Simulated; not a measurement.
# V_C (0) in a 54-atom cell of SiC (F-43m)

Aim: the structure, spin and electronic states of V_C in SiC (F-43m) with charge 0. The model is a cell of 54 host atoms with 1 C taken out.

Calculated with an electronic-structure code; plane-wave PAW DFT, r2SCAN; relaxation and single points of a defect supercell.

## (1) The starting structure

The cell holds 53 atoms: 27 Si and 26 C. Its edges and angles: a = 9.242 Å, b = 9.242 Å, c = 9.242 Å, α = 60.0°, β = 60.0°, γ = 60.0°. It derives from SiC (space group F-43m). Nearest the centre at fractional (0.417, 0.417, 0.417): Si28 at 1.89 Å, Si32 at 1.89 Å, Si44 at 1.89 Å, Si27 at 1.89 Å, C45 at 3.08 Å, C33 at 3.08 Å, C43 at 3.08 Å, C16 at 3.08 Å.

Screening for the image-charge correction: ε∞ = 7.06, ε0 = 10.43, computed on the host (DFPT, PBEsol, on the r2SCAN cell), and a cell off the functional's own equilibrium shifts the ionic part.

The cell's shortest repeat is 9.2 Å.

## (2) Relaxing the atoms, r2SCAN

Random displacements of about 0.05 Å break the site symmetry at the start, so that the relaxation can reach a distorted minimum if there is one. Forces are taken on a 2×2×2 shifted mesh.

The input, q0.relax/input.yaml:

```yaml
crystal:
  lattice:
    - [0.0, 6.53488873, 6.53488873]
    - [6.53488873, 0.0, 6.53488873]
    - [6.53488873, 6.53488873, 0.0]
  atoms:
    - { symbol: Si, position: [0.0, 0.0, 0.0] }
    - { symbol: C, position: [0.08333333, 0.08333333, 0.08333333] }
    - { symbol: Si, position: [0.0, 0.0, 0.33333333] }
    - { symbol: C, position: [0.08333333, 0.08333333, 0.41666667] }
    - { symbol: Si, position: [0.0, 0.0, 0.66666667] }
    - { symbol: C, position: [0.08333333, 0.08333333, 0.75] }
    - { symbol: Si, position: [0.0, 0.33333333, 0.0] }
    - { symbol: C, position: [0.08333333, 0.41666667, 0.08333333] }
    - { symbol: Si, position: [0.0, 0.33333333, 0.33333333] }
    - { symbol: C, position: [0.08333333, 0.41666667, 0.41666667] }
    - { symbol: Si, position: [0.0, 0.33333333, 0.66666667] }
    - { symbol: C, position: [0.08333333, 0.41666667, 0.75] }
    - { symbol: Si, position: [0.0, 0.66666667, 0.0] }
    - { symbol: C, position: [0.08333333, 0.75, 0.08333333] }
    - { symbol: Si, position: [0.0, 0.66666667, 0.33333333] }
    - { symbol: C, position: [0.08333333, 0.75, 0.41666667] }
    - { symbol: Si, position: [0.0, 0.66666667, 0.66666667] }
    - { symbol: C, position: [0.08333333, 0.75, 0.75] }
    - { symbol: Si, position: [0.33333333, 0.0, 0.0] }
    - { symbol: C, position: [0.41666667, 0.08333333, 0.08333333] }
    - { symbol: Si, position: [0.33333333, 0.0, 0.33333333] }
    - { symbol: C, position: [0.41666667, 0.08333333, 0.41666667] }
    - { symbol: Si, position: [0.33333333, 0.0, 0.66666667] }
    - { symbol: C, position: [0.41666667, 0.08333333, 0.75] }
    - { symbol: Si, position: [0.33333333, 0.33333333, 0.0] }
    - { symbol: C, position: [0.41666667, 0.41666667, 0.08333333] }
    - { symbol: Si, position: [0.33333333, 0.33333333, 0.33333333] }
    - { symbol: Si, position: [0.33333333, 0.33333333, 0.66666667] }
    - { symbol: C, position: [0.41666667, 0.41666667, 0.75] }
    - { symbol: Si, position: [0.33333333, 0.66666667, 0.0] }
    - { symbol: C, position: [0.41666667, 0.75, 0.08333333] }
    - { symbol: Si, position: [0.33333333, 0.66666667, 0.33333333] }
    - { symbol: C, position: [0.41666667, 0.75, 0.41666667] }
    - { symbol: Si, position: [0.33333333, 0.66666667, 0.66666667] }
    - { symbol: C, position: [0.41666667, 0.75, 0.75] }
    - { symbol: Si, position: [0.66666667, 0.0, 0.0] }
    - { symbol: C, position: [0.75, 0.08333333, 0.08333333] }
    - { symbol: Si, position: [0.66666667, 0.0, 0.33333333] }
    - { symbol: C, position: [0.75, 0.08333333, 0.41666667] }
    - { symbol: Si, position: [0.66666667, 0.0, 0.66666667] }
    - { symbol: C, position: [0.75, 0.08333333, 0.75] }
    - { symbol: Si, position: [0.66666667, 0.33333333, 0.0] }
    - { symbol: C, position: [0.75, 0.41666667, 0.08333333] }
    - { symbol: Si, position: [0.66666667, 0.33333333, 0.33333333] }
    - { symbol: C, position: [0.75, 0.41666667, 0.41666667] }
    - { symbol: Si, position: [0.66666667, 0.33333333, 0.66666667] }
    - { symbol: C, position: [0.75, 0.41666667, 0.75] }
    - { symbol: Si, position: [0.66666667, 0.66666667, 0.0] }
    - { symbol: C, position: [0.75, 0.75, 0.08333333] }
    - { symbol: Si, position: [0.66666667, 0.66666667, 0.33333333] }
    - { symbol: C, position: [0.75, 0.75, 0.41666667] }
    - { symbol: Si, position: [0.66666667, 0.66666667, 0.66666667] }
    - { symbol: C, position: [0.75, 0.75, 0.75] }
  host:
    repeats: [3, 3, 3]
    atoms:
      - { symbol: Si, position: [0.0, 0.0, 0.0] }
      - { symbol: C, position: [0.25, 0.25, 0.25] }
basis:
  ecutwfc: 500
  xc_grid: 2
hamiltonian:
  xc: r2scan
  pseudopotentials: { kind: paw, paw: { folder: soft_1 } }
kpoints:
  mp_grid: { grid: [2, 2, 2], shift: [0.5, 0.5, 0.5] }
scf:
  occupations: { method: fixed }
  max_iter: 100
output:
  forces: true
  charged_corrections:
    epsilon: 7.06
    static_epsilon: 10.43
    defect_position: [0.416667, 0.416667, 0.416667]
relax:
  f_tol: 0.02
  max_steps: 80
  random_displacement: { amplitude: 0.05, seed: 213 }
checkpoint:
  write: "../q0.relax.run"
  compress: false
  write_wavefunctions: true
  write_every: 100000
```

Run with:

```sh
$ dft run input.yaml --threads 4 --pin off --max-ram 7536MiB --backend cpu --events-out ev --progress --plain --runs-dir out
```

Numbers of over 12 decimals in the logs are rounded to 6 here.

Output:

```text
[... repeated set-up lines and file paths are left out, and long positions are rounded to six places ...]
Engine: dft, x86_64-unknown-linux-gnu
Pseudopotentials: kind: paw
Pseudopotential: Si, paw, valence charge 4, recommended cutoff 500 eV (meta_gga), soft_1/Si.paw
Pseudopotential: C, paw, valence charge 4, recommended cutoff 500 eV (meta_gga), soft_1/C.paw
Functional definition: r2SCAN
  parameter k0 = 0.174
  parameter k1 = 0.065
  parameter a1 = 4.9479
  exchange = r2scan_x(k0 = k0, k1 = k1, a1 = a1)
  correlation = r2scan_c
Crystal: 53 atoms, lattice volume = 558.142 Å³
Basis set: ecut = 500 eV, 14163 PW (Γ), exchange–correlation on 144×144×144 points (8 copies of the dense FFT grid, shifted against one another)
Bands: 159, of which v1, the nominal top of the filled ones, is band 106 counted from 1 (105 counted from 0)
Symmetry: 1 space group operations
k-points: 4 of 8 (time reversal used)
Non-local potential: Si, projectors of the file, l = 0: 2, l = 1: 2, l = 2: 1
Non-local potential: C, projectors of the file, l = 0: 2, l = 1: 2, l = 2: 1
PAW form: soft (Blöchl's): semilocal exchange-correlation on the pseudo side does not see the compensation charge
PAW frozen core: Si, regenerated for the run's functional (the file was generated under x = pbe(κ = 0.804, μ = 0.219515), c = pbe(β = 0.066725))
PAW frozen core: C, regenerated for the run's functional (the file was generated under x = pbe(κ = 0.804, μ = 0.219515), c = pbe(β = 0.066725))
PAW one-centre angular grid: Si, 302 points (default); XC on 160 Gauss nodes
PAW one-centre angular grid: C, 302 points (default); XC on 219 of its mesh's 2255 points in the sphere
Initial density: superposition of atomic densities (chi_scale 0.1, normalization cell, long waves kept (reshape's long-wave potential 0.09 eV rms))
Initial wavefunctions: pseudopotential atomic-orbital guess
Functional: x = r2scan, c = r2scan; τ floored in thin density (d = 2e-4 eV/Å³)
SCF iter   1: F=—  HF=-23835.825627 eV  |F-HF|=—  |Δ(HF+E_count)|=         —  Δρ=1.30e-1  dr2=1.19e2  dr2_τ=1.34e1  ethr=3.10e-3  ⟨swp⟩=4.8  Hψ=2238  notcnv=0  defer=200
preconditioner: auto → Resta (q_TF=auto, 2.322 Å⁻¹)  ε∞=3.9  [insulator: Δε(μ)=0.210 eV  Ē_g=13.396 eV  n_scr=112 (ndim 8)  ℏωp=22.9 eV  f_vac=0.000  ε∞_Penn≈3.9]
SCF iter   2: F=—  HF=-23806.393866 eV  |F-HF|=—  |Δ(HF+E_count)|=    2.94e1  Δρ=4.78e-2  dr2=1.19e1  dr2_τ=1.37e0  ethr=3.10e-3  ⟨swp⟩=4.2  Hψ=1456  notcnv=0  defer=198
SCF iter   3: F=—  HF=-23807.066720 eV  |F-HF|=—  |Δ(HF+E_count)|=   6.73e-1  Δρ=1.86e-2  dr2=1.27e0  dr2_τ=4.12e-2  ethr=3.10e-3  ⟨swp⟩=3.0  Hψ=995  notcnv=0  defer=200
SCF iter   4: F=—  HF=-23807.329883 eV  |F-HF|=—  |Δ(HF+E_count)|=   2.63e-1  Δρ=1.63e-3  dr2=1.08e-2  dr2_τ=1.53e-3  ethr=5.97e-4  ⟨swp⟩=3.0  Hψ=888  notcnv=0  defer=201
SCF iter   5: F=—  HF=-23807.332417 eV  |F-HF|=—  |Δ(HF+E_count)|=   2.53e-3  Δρ=4.99e-4  dr2=1.61e-3  dr2_τ=1.86e-4  ethr=5.07e-6  ⟨swp⟩=2.5  Hψ=856  notcnv=0  defer=204
SCF iter   6: F=—  HF=-23807.332322 eV  |F-HF|=—  |Δ(HF+E_count)|=   9.53e-5  Δρ=1.42e-4  dr2=1.41e-4  dr2_τ=1.24e-5  ethr=7.59e-7  ⟨swp⟩=2.0  Hψ=962  notcnv=0  defer=204
SCF iter   7: F=-23807.332337 eV  HF=-23807.332337 eV  |F-HF|=1.42e-7  |Δ(HF+E_count)|=   1.57e-5  Δρ=3.40e-5  dr2=6.46e-6  dr2_τ=4.19e-7  ethr=4.72e-9  ⟨swp⟩=3.8  Hψ=2351  notcnv=0
SCF 1 converged in 7 iterations: F = -23807.332337 eV  dr2 = 6.46e-6
  greatest PAW one-centre occupation: 0.671 electrons in one spin orbital (limit 2), on the C atom at site 15 (counted from 0), in its partial waves of l = 0
relax step   1: F+E_penalty+E_count = -23807.33233741 eV  Δ(F+E_penalty+E_count) = +0.000e0 eV  max|allowed force component| = 2.078e0 eV/Å  Δτ_max = 0.0000 Å  (7 SCF iters, dr2 threshold 1.00e-5 eV, accepted)
[... the SCF cycles and remarks between the steps are left out from here to the last step ...]
relax step   2: F+E_penalty+E_count = -23808.65653280 eV  Δ(F+E_penalty+E_count) = -1.324e0 eV  max|allowed force component| = 1.082e0 eV/Å  Δτ_max = 0.0521 Å  (5 SCF iters, dr2 threshold 1.00e-4 eV, accepted)
relax step   3: F+E_penalty+E_count = -23809.12617216 eV  Δ(F+E_penalty+E_count) = -4.696e-1 eV  max|allowed force component| = 1.528e-1 eV/Å  Δτ_max = 0.0380 Å  (5 SCF iters, dr2 threshold 7.31e-5 eV, accepted)
relax step   4: F+E_penalty+E_count = -23809.12641455 eV  Δ(F+E_penalty+E_count) = -2.424e-4 eV  max|allowed force component| = 1.225e-1 eV/Å  Δτ_max = 0.0495 Å  (6 SCF iters, dr2 threshold 1.46e-6 eV, accepted)
relax step   5: F+E_penalty+E_count = -23809.13294260 eV  Δ(F+E_penalty+E_count) = -6.528e-3 eV  max|allowed force component| = 6.497e-2 eV/Å  Δτ_max = 0.0199 Å  (5 SCF iters, dr2 threshold 9.37e-7 eV, accepted)
relax step   6: F+E_penalty+E_count = -23809.13558123 eV  Δ(F+E_penalty+E_count) = -2.639e-3 eV  max|allowed force component| = 8.082e-2 eV/Å  Δτ_max = 0.0106 Å  (5 SCF iters, dr2 threshold 1.19e-6 eV, accepted)
relax step   7: F+E_penalty+E_count = -23809.07808251 eV  Δ(F+E_penalty+E_count) = +5.750e-2 eV  max|allowed force component| = 1.082e0 eV/Å  Δτ_max = 0.1952 Å  (7 SCF iters, dr2 threshold 1.84e-6 eV, rejected (line search))
relax step   8: F+E_penalty+E_count = -23809.15050310 eV  Δ(F+E_penalty+E_count) = -1.492e-2 eV  max|allowed force component| = 2.068e-1 eV/Å  Δτ_max = 0.0329 Å  (7 SCF iters, accepted)
relax step   9: F+E_penalty+E_count = -23809.20604111 eV  Δ(F+E_penalty+E_count) = -5.554e-2 eV  max|allowed force component| = 2.725e-1 eV/Å  Δτ_max = 0.0726 Å  (5 SCF iters, dr2 threshold 4.28e-5 eV, accepted)
relax step  10: F+E_penalty+E_count = -23809.06503438 eV  Δ(F+E_penalty+E_count) = +1.410e-1 eV  max|allowed force component| = 8.443e-1 eV/Å  Δτ_max = 0.1465 Å  (5 SCF iters, dr2 threshold 7.43e-5 eV, rejected (line search))
relax step  11: F+E_penalty+E_count = -23809.23611580 eV  Δ(F+E_penalty+E_count) = -3.007e-2 eV  max|allowed force component| = 1.197e-1 eV/Å  Δτ_max = 0.0661 Å  (7 SCF iters, accepted)
relax step  12: F+E_penalty+E_count = -23809.23946300 eV  Δ(F+E_penalty+E_count) = -3.347e-3 eV  max|allowed force component| = 5.950e-2 eV/Å  Δτ_max = 0.0115 Å  (4 SCF iters, dr2 threshold 2.77e-6 eV, accepted)
relax step  13: F+E_penalty+E_count = -23809.24073889 eV  Δ(F+E_penalty+E_count) = -1.276e-3 eV  max|allowed force component| = 1.597e-2 eV/Å  Δτ_max = 0.0051 Å  (4 SCF iters, dr2 threshold 6.83e-7 eV, accepted)
iter 1 solved again at ethr=1.94e-10 eV; its pass at ethr=3.10e-3 eV (dr2=4.11e-7 eV) is discarded
SCF iter   1: F=—  HF=-23809.240739 eV  |F-HF|=—  |Δ(HF+E_count)|=         —  Δρ=1.01e-5  dr2=4.11e-7  dr2_τ=2.61e-8  ethr=1.94e-10  ⟨swp⟩=1.0  Hψ=1504  notcnv=0  defer=183
SCF iter   2: F=—  HF=-23809.240739 eV  |F-HF|=—  |Δ(HF+E_count)|=   1.26e-7  Δρ=6.21e-6  dr2=1.48e-7  dr2_τ=3.23e-9  ethr=1.94e-10  ⟨swp⟩=2.0  Hψ=728  notcnv=0  defer=183
SCF iter   3: F=-23809.240739 eV  HF=-23809.240739 eV  |F-HF|=2.18e-10  |Δ(HF+E_count)|=   1.03e-7  Δρ=1.09e-6  dr2=6.98e-9  dr2_τ=1.46e-9  ethr=4.72e-11  ⟨swp⟩=4.0  Hψ=1865  notcnv=0
SCF 14 converged in 3 iterations: F = -23809.240739 eV  dr2 = 6.98e-9
relax step  14: F+E_penalty+E_count = -23809.24073897 eV  Δ(F+E_penalty+E_count) = -8.147e-8 eV  max|allowed force component| = 1.605e-2 eV/Å  Δτ_max = 0.0000 Å  (3 SCF iters, accepted)
NSCF: frozen V_eff on 4 k-points
the band table was solved once a step of the walk had ended and its energy, with any forces and stress, was formed, with the checks that follow a solve (3688 applications of the Hamiltonian). They found nothing against the state; [...]
iter 1 solved again at ethr=3.32e-12 eV; its pass at ethr=3.10e-3 eV (dr2=7.03e-9 eV) is discarded
SCF iter   1: F=—  HF=-23809.240739 eV  |F-HF|=—  |Δ(HF+E_count)|=         —  Δρ=1.09e-6  dr2=6.99e-9  dr2_τ=1.46e-9  ethr=3.32e-12  ⟨swp⟩=2.0  Hψ=2165  notcnv=0
SCF iter   2: F=-23809.240739 eV  HF=-23809.240739 eV  |F-HF|=1.24e-9  |Δ(HF+E_count)|=   1.27e-9  Δρ=6.02e-7  dr2=1.70e-9  dr2_τ=6.80e-11  ethr=3.29e-12  ⟨swp⟩=3.0  Hψ=1456  notcnv=0
SCF 15 converged in 2 iterations: F = -23809.240739 eV  dr2 = 1.70e-9
NSCF: frozen V_eff on 4 k-points
the band table was solved once a step of the walk had ended and its energy, with any forces and stress, was formed, with the checks that follow a solve (2384 applications of the Hamiltonian). They found nothing against the state; [...]
SCF converged after 2 iterations
Free energy (F): -23809.240739 eV
Harris-Foulkes:  -23809.240739 eV  (|F-HF|=1.24e-9)
Internal energy: -23809.240739 eV  (E = F + TS)
E sigma→0 (E₀):  -23809.240739 eV
Fermi energy:    10.849994 eV
--- Per-component energies (eV) ---
  E_band       = 656.326359
  E_kinetic    = 3510.696541
  E_local      = -2599.434936  (includes V_loc(G=0)·N_el)
  E_nonlocal   = 1165.064649
  E_hartree    = 894.682816
  E_xc         = -2686.611128
  E_vxc        = -3109.379491  (∫ρ·V_xc dr)
  E_paw        = -16635.383397  (= ΣΔE_a)
  E_vpaw       = -244.465797  (= ΣTr[D̂ρ^β])
  E_aug_tail   = 0.000400  (compensation charges beyond the density's cutoff)
  E_vtau       = 144.479490  (kinetic-family band-sum trace: ∫τ·v_τ [+ j·A + Jᵃ·Aᵃ] dr)
  E_ewald      = -7455.547869
  E_core_change = -2.707815  (= ΣΔE_core)
  E_smearing   = -0.000000  (= −TS)
  E_closure    = 0.000000  (closes the sum)
  Σ components = -23809.240739   (vs F -23809.240739, Δ=0.00e0)
--- Forces (eV/Å), atoms counted from 1 ---
  atom   1  Si     0.00197204     0.00428310     0.00692253
  atom   2  C     -0.00168569    -0.00117016    -0.00178255
  [... 9 atoms left out ...]
  atom  12  C     -0.00470154    -0.00344838     0.00254761
  [... 3 atoms left out ...]
  atom  16  C     -0.00229655    -0.00228204     0.00988517
  [... 10 atoms left out ...]
  atom  27  Si    -0.00254485    -0.00293823     0.00223672
  atom  28  Si     0.00027582     0.00459979     0.00030929
  atom  29  C      0.00514322     0.00151311    -0.00507927
  [... 2 atoms left out ...]
  atom  32  Si     0.00727684     0.01528102    -0.00870183
  atom  33  C     -0.00039006    -0.00689531     0.00390851
  [... 5 atoms left out ...]
  atom  39  C     -0.00548116    -0.00362257     0.00848842
  [... 4 atoms left out ...]
  atom  44  Si     0.01609779     0.01049354    -0.00800501
  atom  45  C     -0.00462440    -0.00055102     0.00483707
  [... 8 atoms left out ...]
  max |Σ_I F_I| component: 2.12e-3 eV/Å
--- Band table (eV) ---
  k-point 0: bands = ["-6.7661", "-5.6881", "-5.0432", "-5.0093", [... 151 left out ...] "17.7237", "17.7657", "17.8292", "17.8336"]
  k-point 1: bands = ["-6.4136", "-6.0331", "-5.6535", "-5.3702", [... 151 left out ...] "17.7290", "17.7471", "17.8170", "17.9226"]
  [... further k-points left out ...]
--- Relaxed structure (14 steps of the walk, 12 accepted, 0 SCFs on fresh bases) ---
  F+E_penalty+E_count = -23809.24073897 eV   max|allowed force component| = 1.605e-2 eV/Å
  atoms:
    - { symbol: Si, position: [-0.000718, -0.001476, 0.001338] }
    - { symbol: C, position: [0.083239, 0.082488, 0.083616] }
    [... 9 atoms left out ...]
    - { symbol: C, position: [0.077437, 0.415730, 0.752122] }
    [... 3 atoms left out ...]
    - { symbol: C, position: [0.095212, 0.742077, 0.414430] }
    [... 10 atoms left out ...]
    - { symbol: Si, position: [0.323474, 0.322676, 0.357946] }
    - { symbol: Si, position: [0.324215, 0.323499, 0.660141] }
    - { symbol: C, position: [0.414617, 0.413845, 0.742376] }
    [... 2 atoms left out ...]
    - { symbol: Si, position: [0.358077, 0.660203, 0.324274] }
    - { symbol: C, position: [0.420938, 0.751782, 0.416374] }
    [... 5 atoms left out ...]
    - { symbol: C, position: [0.742822, 0.094471, 0.414434] }
    [... 4 atoms left out ...]
    - { symbol: Si, position: [0.660929, 0.357338, 0.324263] }
    - { symbol: C, position: [0.752548, 0.420161, 0.416364] }
    [... 8 atoms left out ...]
```

Elapsed: 6 min, on 4 threads of Intel Xeon Platinum 8175M at 2.50GHz (Skylake/Cascade Lake), shared host; peak memory 2.7 GiB; 22 min of CPU time.

Relaxation path:

| step | energy less that of the first step (eV) | largest force component (eV/Å) |
| --- | --- | --- |
| 1 | 0.0000 | 2.0780 |
| 2 | -1.3242 | 1.0817 |
| 3 | -1.7938 | 0.1528 |
| 4 | -1.7941 | 0.1225 |
| 5 | -1.8006 | 0.0650 |
| 6 | -1.8032 | 0.0808 |
| 7 | -1.7457 | 1.0821 |
| 8 | -1.8182 | 0.2068 |
| 9 | -1.8737 | 0.2725 |
| 10 | -1.7327 | 0.8443 |
| 11 | -1.9038 | 0.1197 |
| 12 | -1.9071 | 0.0595 |
| 13 | -1.9084 | 0.0160 |
| 14 | -1.9084 | 0.0161 |

Relaxation steps 7, 10 were tried and not accepted.

The atoms that moved most (Å, from the sites as typed, ahead of the random displacement, the mean shift of all atoms taken out):

| atom | dx | dy | dz | length |
| --- | --- | --- | --- | --- |
| Si28 | -0.103 | -0.103 | -0.120 | 0.188 |
| Si27 | 0.095 | 0.096 | -0.130 | 0.188 |
| Si44 | 0.102 | -0.097 | 0.123 | 0.187 |
| Si32 | -0.097 | 0.102 | 0.124 | 0.187 |
| C26 | 0.064 | 0.064 | -0.030 | 0.095 |
| C29 | -0.064 | -0.064 | -0.028 | 0.095 |
| C39 | 0.062 | -0.062 | 0.030 | 0.093 |
| C16 | -0.062 | 0.062 | 0.030 | 0.093 |

The largest force component ends at 0.0161 eV/Å, within the tolerance of 0.02 eV/Å. The energy fell by 1.91 eV, counted from the randomly displaced start.

Neighbours of the ideal centre at the end:

| atom | distance (Å) |
| --- | --- |
| Si32 | 1.847 |
| Si28 | 1.847 |
| Si44 | 1.852 |
| Si27 | 1.865 |
| C29 | 2.988 |
| C16 | 2.989 |
| C26 | 2.993 |
| C39 | 2.996 |

[end of part 1 of 2]

[Logs are printed without paths, hosts, clocks, repeated set-up lines and the standing remarks that a program may print on its own settings, such as how far it seeks lower states.]

[Hosts, paths, dates, database ids (printed as entryN), source tags and the programs' standing remarks are cut or masked in the printed files.]

[A defect's name tells the site on which it was built; relaxed atoms can leave that site.]

[For some hosts the program warned that the k-mesh of the response run may be too coarse for force constants and the static dielectric constant; such warnings are not shown here.]
